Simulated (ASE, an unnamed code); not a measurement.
**A faulty run on H11RhC6NClO2 (P-1) (88 atoms)**

Program: the unnamed code. The cell: 44 H, 4 Rh, 24 C, 4 N, 4 Cl and 8 O.

File input.yaml:

```yaml
crystal:
  lattice:
    - [14.4098, 0.0, 0.0]
    - [3.60106, 6.5503, 0.0]
    - [2.52639, 0.91565, 10.42989]
  atoms:
    - { symbol: H, position: [0.47991, 0.17001, 0.12033] }
    - { symbol: H, position: [0.01585, 0.83058, 0.88205] }
    - { symbol: H, position: [0.44523, 0.18175, 0.28573] }
    - { symbol: H, position: [0.05604, 0.81774, 0.71136] }
    - { symbol: H, position: [0.39032, 0.55041, 0.09003] }
    - { symbol: H, position: [0.10882, 0.45012, 0.91076] }
    - { symbol: H, position: [0.49678, 0.45164, 0.17928] }
    - { symbol: H, position: [0.00059, 0.54754, 0.81802] }
    - { symbol: H, position: [0.35901, 0.5582, 0.26101] }
    - { symbol: H, position: [0.14372, 0.43683, 0.7366] }
    - { symbol: H, position: [0.34743, 0.97824, 0.27424] }
    - { symbol: H, position: [0.15008, 0.01934, 0.72864] }
    - { symbol: H, position: [0.38411, 0.99403, 0.11025] }
    - { symbol: H, position: [0.11026, 0.0123, 0.89395] }
    - { symbol: H, position: [0.1578, 0.16103, 0.24911] }
    - { symbol: H, position: [0.34568, 0.83909, 0.74938] }
    - { symbol: H, position: [0.22808, 0.93533, 0.16841] }
    - { symbol: H, position: [0.2713, 0.06645, 0.83435] }
    [... 64 atom lines left out ...]
    - { symbol: Cl, position: [0.6249, 0.68732, 0.13341] }
    - { symbol: Cl, position: [0.87699, 0.30355, 0.86806] }
    - { symbol: O, position: [0.00131, 0.77065, 0.48232] }
    - { symbol: O, position: [0.50164, 0.22857, 0.52346] }
    - { symbol: O, position: [0.7612, 0.17637, 0.53753] }
    - { symbol: O, position: [0.74032, 0.81629, 0.4603] }
kpoints:
  mp_grid: { grid: [1, 2, 1] }
hamiltonian:
  xc: pbe
  dispersion: d3bj
scf:
  occupations: { method: fermi_dirac, width: 0.025 }
  max_iter: 80
output:
  forces: true
basis:
  ecutwfc: "400 K"
```

Started as:

```
$ dft run input.yaml --threads 4 --pin off --max-ram 8192MiB --backend cpu --events-out ev --progress --plain --runs-dir out
```

Output:

```text
Error: inconsistent input (basis.ecutwfc, kpoints): the smallest per-k basis holds n_pw = 0 plane waves (k-point 1, counted from 0 among those solved) but the deck needs at least 153 band(s) per channel, and no run solves more bands than the smallest per-k basis has plane waves; [...]
```

Run time: 0.06 s. Hardware: 4 threads of Arm Neoverse V1, shared host; peak memory 0.081 GiB.

Q: Name the fault and the fix.

A cutoff in the wrong unit: basis.ecutwfc = "400 K".

The fix is to take out basis.ecutwfc.

The program refused it before any cycle.

[Logs are printed without paths, hosts, clocks, repeated set-up lines and the standing remarks that a program may print on its own settings, such as how far it seeks lower states.]

[Hosts, paths, dates, database ids (printed as entryN), source tags and the programs' standing remarks are cut or masked in the printed files.]
